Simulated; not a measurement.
# Optical response of KClO2

What colour and refractive index does KClO2 have at this level of theory?

Main program and level: unnamed code; DFT, PBEsol, plane-wave PAW, default files, scalar-relativistic, independent-particle optical response without local fields.

## 1. Starting point

It takes space group Cmcm (No. 63, orthorhombic). The conventional cell has a = 6.145 Å, b = 6.380 Å, c = 7.375 Å, α = 90.00°, β = 90.00°, γ = 90.00°. Nearest to K lie 8 O at 2.81 to 3.05 Å. Nearest to Cl lie 2 O at 1.57 Å. O has 2 Cl at 1.57 to 2.90 Å and 4 K at 2.81 to 3.05 Å nearest. Farther neighbours and most contacts between anions are not listed.

Structure file:

```cif
data_structure
_symmetry_space_group_name_H-M 'P 1'
_symmetry_Int_Tables_number 1
_cell_length_a 4.4288
_cell_length_b 4.4288
_cell_length_c 7.3755
_cell_angle_alpha 90.000
_cell_angle_beta 90.000
_cell_angle_gamma 92.152
_cell_volume 144.56
loop_
_atom_site_label
_atom_site_type_symbol
_atom_site_fract_x
_atom_site_fract_y
_atom_site_fract_z
_atom_site_occupancy
K1 K 0.00000 0.00000 0.50000 1
K2 K 0.00000 0.00000 0.00000 1
Cl3 Cl 0.46861 0.53139 0.75000 1
Cl4 Cl 0.53139 0.46861 0.25000 1
O5 O 0.88160 0.53100 0.25000 1
O6 O 0.11840 0.46900 0.75000 1
O7 O 0.53100 0.88160 0.75000 1
O8 O 0.46900 0.11840 0.25000 1
```

## 2. Ground state and bands

The self-consistent density comes first; it also tells whether there is a gap, which decides the occupations and the need for a Drude term.

This step: DFT, PBEsol, plane-wave PAW, default files, scalar-relativistic, ground state.

input.yaml reads:

```yaml
crystal:
  lattice:
    - [3.0723, -3.1899, 0.0]
    - [3.0723, 3.1899, 0.0]
    - [0.0, 0.0, 7.3755]
  atoms:
    - { symbol: K, position: [0.0, 0.0, 0.5] }
    - { symbol: K, position: [0.0, 0.0, 0.0] }
    - { symbol: Cl, position: [0.46861, 0.53139, 0.75] }
    - { symbol: Cl, position: [0.53139, 0.46861, 0.25] }
    - { symbol: O, position: [0.8816, 0.531, 0.25] }
    - { symbol: O, position: [0.1184, 0.469, 0.75] }
    - { symbol: O, position: [0.531, 0.8816, 0.75] }
    - { symbol: O, position: [0.469, 0.1184, 0.25] }
kpoints:
  mp_grid: { grid: [6, 6, 4] }
  band_path:
    path:
      - [[0.0, 0.0, 0.0], [0.4819066, 0.4819066, 0.0], [0.0, 0.5, 0.0], [0.0, 0.5, 0.5], [0.4819066, 0.4819066, 0.5], [0.0, 0.0, 0.5], [0.0, 0.0, 0.0], [-0.5, 0.5, 0.0], [-0.4819066, 0.5180934, 0.0], [-0.4819066, 0.5180934, 0.5], [-0.5, 0.5, 0.5], [-0.5, 0.5, 0.0]]
      - [[0.0, 0.0, 0.5], [-0.5, 0.5, 0.5]]
    npoints: 4
scf:
  occupations: { method: fermi_dirac, width: 0.05 }
  n_extra_bands: 12
hamiltonian:
  xc: pbesol
  pseudopotentials: { kind: paw }
output:
  forces: true
  stress: true
  populations: true
  write_bands: true
```

The run is started by

```bash
> dft run input.yaml --threads 4 --pin off --max-ram 8192MiB --backend cpu --events-out ev --progress --plain --runs-dir out
```

Numbers of over 12 decimals in the logs are rounded to 6 here.

Log:

```text
scf.n_extra_bands = 12 over 28 filled bands (N_el = 56.0): the run solves 40 bands
Engine: dft, x86_64-unknown-linux-gnu
Pseudopotentials: kind: paw
Pseudopotential: K, paw, valence charge 9, recommended cutoff 420 eV (normal), K.paw
Pseudopotential: Cl, paw, valence charge 7, recommended cutoff 420 eV (normal), Cl.paw
Pseudopotential: O, paw, valence charge 6, recommended cutoff 420 eV (normal), O.paw
Functional definition: PBEsol
  exchange = pbesol_x
  correlation = pbesol_c
Crystal: 8 atoms, lattice volume = 144.565 Å³
Basis set: ecut = 420 eV, 2837 PW (Γ), exchange–correlation on 60×60×100 points (8 copies of the dense FFT grid, shifted against one another)
Bands: 40, of which v1, the nominal top of the filled ones, is band 28 counted from 1 (27 counted from 0)
Symmetry: 8 space group operations
Space group: Cmcm (ITA 63), of the structure as read, at distance tolerance 5.2e-5 Å
k-points: 39 of 144
Non-local potential: K, projectors of the file, l = 0: 3, l = 1: 2, l = 2: 2
Non-local potential: Cl, projectors of the file, l = 0: 2, l = 1: 2, l = 2: 2
Non-local potential: O, projectors of the file, l = 0: 2, l = 1: 2, l = 2: 1
PAW form: soft (Blöchl's): semilocal exchange-correlation on the pseudo side does not see the compensation charge
PAW frozen core: K, regenerated for the run's functional, and the local potential with it (the file was generated under x = pbe(κ = 0.804, μ = 0.219515), c = pbe(β = 0.066725))
PAW frozen core: Cl, regenerated for the run's functional, and the local potential with it (the file was generated under x = pbe(κ = 0.804, μ = 0.219515), c = pbe(β = 0.066725))
PAW frozen core: O, regenerated for the run's functional, and the local potential with it (the file was generated under x = pbe(κ = 0.804, μ = 0.219515), c = pbe(β = 0.066725))
PAW one-centre angular grid: K, 110 points (default); XC on 64 Gauss nodes
PAW one-centre angular grid: Cl, 110 points (default); XC on 64 Gauss nodes
PAW one-centre angular grid: O, 110 points (default); XC on 64 Gauss nodes
Initial density: superposition of atomic densities (neutral atoms: chi_scale 0, normalization atom), corrected by the library's trained network
Initial wavefunctions: pseudopotential atomic-orbital guess
Functional: x = pbesol(κ = 0.804, μ = 0.123457), c = pbesol(β = 0.046)
SCF iter   1: F=—  HF=-7392.749186 eV  |F-HF|=—  |Δ(HF+E_count)|=         —  Δρ=9.13e-3  dr2=8.88e-2  ethr=1.77e-3  ⟨swp⟩=6.6  Hψ=7597  notcnv=0  defer=28
preconditioner: auto → Resta (q_TF=auto, 2.329 Å⁻¹)  ε∞=3.2  [insulator: Δε(μ)=2.141 eV  Ē_g=14.407 eV  σ=0.050 eV  W_gap=1.00  n_scr=36 (ndim 8)  ℏωp=21.4 eV  f_vac=0.079  D(μ)=0.00/eV (n_scr^D=0)  ε∞_Penn≈3.2]
SCF iter   2: F=—  HF=-7392.728793 eV  |F-HF|=—  |Δ(HF+E_count)|=   2.04e-2  Δρ=2.65e-3  dr2=7.02e-3  ethr=1.59e-4  ⟨swp⟩=2.0  Hψ=2787  notcnv=0  defer=250
SCF iter   3: F=—  HF=-7392.728020 eV  |F-HF|=—  |Δ(HF+E_count)|=   7.73e-4  Δρ=1.13e-3  dr2=1.15e-3  ethr=1.25e-5  ⟨swp⟩=2.1  Hψ=1877  notcnv=0  defer=250
SCF iter   4: F=—  HF=-7392.728290 eV  |F-HF|=—  |Δ(HF+E_count)|=   2.70e-4  Δρ=2.71e-4  dr2=8.31e-5  ethr=2.06e-6  ⟨swp⟩=2.3  Hψ=1993  notcnv=0  defer=250
SCF iter   5: F=—  HF=-7392.728402 eV  |F-HF|=—  |Δ(HF+E_count)|=   1.13e-4  Δρ=5.07e-5  dr2=4.23e-6  ethr=1.48e-7  ⟨swp⟩=2.0  Hψ=2020  notcnv=0  defer=250
SCF iter   6: F=—  HF=-7392.728407 eV  |F-HF|=—  |Δ(HF+E_count)|=   4.92e-6  Δρ=1.03e-5  dr2=1.65e-7  ethr=7.56e-9  ⟨swp⟩=2.1  Hψ=2137  notcnv=0  defer=250
SCF iter   7: F=-7392.728408 eV  HF=-7392.728408 eV  |F-HF|=1.01e-8  |Δ(HF+E_count)|=   3.24e-7  Δρ=2.32e-6  dr2=6.68e-9  ethr=1.79e-10  ⟨swp⟩=9.8  Hψ=7734  notcnv=0
SCF 1 converged in 7 iterations: F = -7392.728408 eV  dr2 = 6.68e-9
  greatest PAW one-centre occupation: 0.986 electrons in one spin orbital (limit 2), on the K atom at site 1 (counted from 0), in its partial waves of l = 0
NSCF: frozen V_eff on 50 k-points
SCF converged after 7 iterations
Free energy (F): -7392.728408 eV
Harris-Foulkes:  -7392.728408 eV  (|F-HF|=1.01e-8)
Internal energy: -7392.728408 eV  (E = F + TS)
E sigma→0 (E₀):  -7392.728408 eV
Fermi energy:    5.780312 eV
--- Per-component energies (eV) ---
  E_band       = -362.171880
  E_kinetic    = 1531.749012
  E_local      = -3329.183932  (includes V_loc(G=0)·N_el)
  E_nonlocal   = 279.640577
  E_hartree    = 1146.435154
  E_xc         = -769.109112
  E_vxc        = -942.298545  (∫ρ·V_xc dr)
  E_paw        = -3415.028230  (= ΣΔE_a)
  E_vpaw       = -194.958293  (= ΣTr[D̂ρ^β])
  E_aug_tail   = 0.009684  (compensation charges beyond the density's cutoff)
  E_ewald      = -2837.755345
  E_core_change = 0.513786  (= ΣΔE_core)
  E_smearing   = -0.000000  (= −TS)
  E_closure    = -0.000000  (closes the sum)
  Σ components = -7392.728408   (vs F -7392.728408, Δ=0.00e0)
--- Forces (eV/Å), atoms counted from 1 ---
  atom   1  K      0.00000000     0.00000000     0.00000000
  atom   2  K      0.00000000     0.00000000     0.00000000
  atom   3  Cl     0.00000000    -0.40673687     0.00000000
  atom   4  Cl     0.00000000     0.40673687     0.00000000
  atom   5  O      0.35702650    -0.19055336     0.00000000
  atom   6  O     -0.35702650     0.19055336     0.00000000
  atom   7  O      0.35702650     0.19055336     0.00000000
  atom   8  O     -0.35702650    -0.19055336     0.00000000
  max |Σ_I F_I| component: 5.55e-17 eV/Å
--- Stress (GPa, compression-positive) ---
        1.322321       0.000000       0.000000
        0.000000       0.501438       0.000000
        0.000000       0.000000      -0.229041
  P = ⅓ Tr σ = 0.5316 GPa (5.316 kbar)
--- Band table (eV; the first three rows and the last of 39) ---
  k-point 0: bands = [... 24 lower, 1.7682, 1.7979, 4.2074, 4.6982, 7.8357, 9.1626, 9.4358, 9.5853, ... 8 higher]
  k-point 1: bands = [... 24 lower, 1.7376, 1.7547, 4.2737, 4.6193, 8.0446, 8.9964, 9.4532, 9.5594, ... 8 higher]
  k-point 2: bands = [... 24 lower, 1.6797, 1.6797, 4.4403, 4.4403, 8.5393, 8.5393, 9.5020, 9.5020, ... 8 higher]
  k-point 38: bands = [... 24 lower, 2.0985, 2.0985, 3.8042, 3.8042, 6.9947, 6.9947, 7.0778, 7.0778, ... 8 higher]
--- Löwdin populations: 8 sites ---
  site symbol       q [e]
     0      K      8.2258
     1      K      8.2258
     2     Cl      5.9327
     3     Cl      5.9327
     4      O      6.7422
     5      O      6.7422
     6      O      6.7422
     7      O      6.7422
  spilling = 0.012759 (of n_electrons = 56.000000)
```

Run time: 14 s. Hardware: 4 threads of AMD EPYC (Zen 3), shared host; peak memory 0.57 GiB.

Reading the cycles: dr2 is the Hartree energy of the density residual (eV), the measure of convergence; HF is the Harris–Foulkes estimate of the energy, which meets the free energy F at convergence.

This step gave:

- free energy: -7392.7284 eV
- Fermi energy: 5.780 eV
- gap by band count: 2.188 eV
- electrons: 56
- symmetry operations: 8
- pressure: 0.5316 GPa
- gap on the k-mesh: 2.188 eV
- volume: 144.6 Å³
- gap on the path: 2.188 eV
- least direct gap on the path: 2.922 eV

There is a gap, 2.19 eV on the path, so no carriers' term is needed. The cell is left with a pressure of 0.5 GPa and forces up to 0.41 eV/Å, as it stands unrelaxed at this level.

The electronic bands at the labelled points (eV, zero at the Fermi level; v1 is the highest filled band, c1 the lowest empty one):

```csv
point,v4,v3,v2,v1,c1,c2,c3,c4
Γ,-4.01,-3.98,-1.57,-1.08,2.06,3.38,3.65,3.81
halfway,-3.83,-3.68,-1.70,-1.51,2.15,2.50,2.56,2.60
X,-3.73,-3.63,-1.99,-1.86,1.11,1.26,1.31,1.32
halfway,-3.81,-3.76,-1.84,-1.70,1.29,1.57,2.20,2.36
S,-4.09,-3.91,-1.66,-1.56,1.36,1.83,3.05,3.25
halfway,-4.08,-3.94,-1.67,-1.60,1.45,1.78,3.12,3.24
R,-4.01,-4.01,-1.66,-1.66,1.63,1.63,3.21,3.21
halfway,-3.79,-3.79,-1.82,-1.82,1.46,1.46,2.30,2.30
A,-3.68,-3.68,-1.97,-1.97,1.22,1.22,1.31,1.31
halfway,-3.75,-3.75,-1.65,-1.65,2.39,2.39,2.60,2.60
Z,-4.10,-4.10,-1.34,-1.34,2.76,2.76,3.72,3.72
halfway,-4.04,-4.03,-1.51,-1.16,2.26,3.22,3.67,3.78
Γ,-4.01,-3.98,-1.57,-1.08,2.06,3.38,3.65,3.81
halfway,-3.99,-3.85,-1.82,-1.48,1.84,2.21,2.39,2.51
Y,-3.73,-3.63,-1.99,-1.86,1.11,1.25,1.30,1.31
halfway,-3.73,-3.63,-1.99,-1.86,1.11,1.26,1.30,1.31
X1,-3.73,-3.63,-1.99,-1.86,1.11,1.26,1.31,1.32
halfway,-3.71,-3.65,-1.99,-1.91,1.15,1.28,1.28,1.32
A1,-3.68,-3.68,-1.97,-1.97,1.22,1.22,1.31,1.31
halfway,-3.68,-3.68,-1.98,-1.98,1.22,1.22,1.30,1.30
T,-3.68,-3.68,-1.98,-1.98,1.21,1.21,1.30,1.30
halfway,-3.72,-3.65,-1.99,-1.91,1.14,1.27,1.28,1.31
Y,-3.73,-3.63,-1.99,-1.86,1.11,1.25,1.30,1.31
jump to Z,-4.10,-4.10,-1.34,-1.34,2.76,2.76,3.72,3.72
halfway,-3.91,-3.91,-1.69,-1.69,2.15,2.15,2.37,2.37
T,-3.68,-3.68,-1.98,-1.98,1.21,1.21,1.30,1.30
```

(Part 1 of 2 ends here.)

[Logs are printed without paths, hosts, clocks, repeated set-up lines and the standing remarks that a program may print on its own settings, such as how far it seeks lower states.]

[Hosts, paths, dates, database ids (printed as entryN), source tags and the programs' standing remarks are cut or masked in the printed files.]
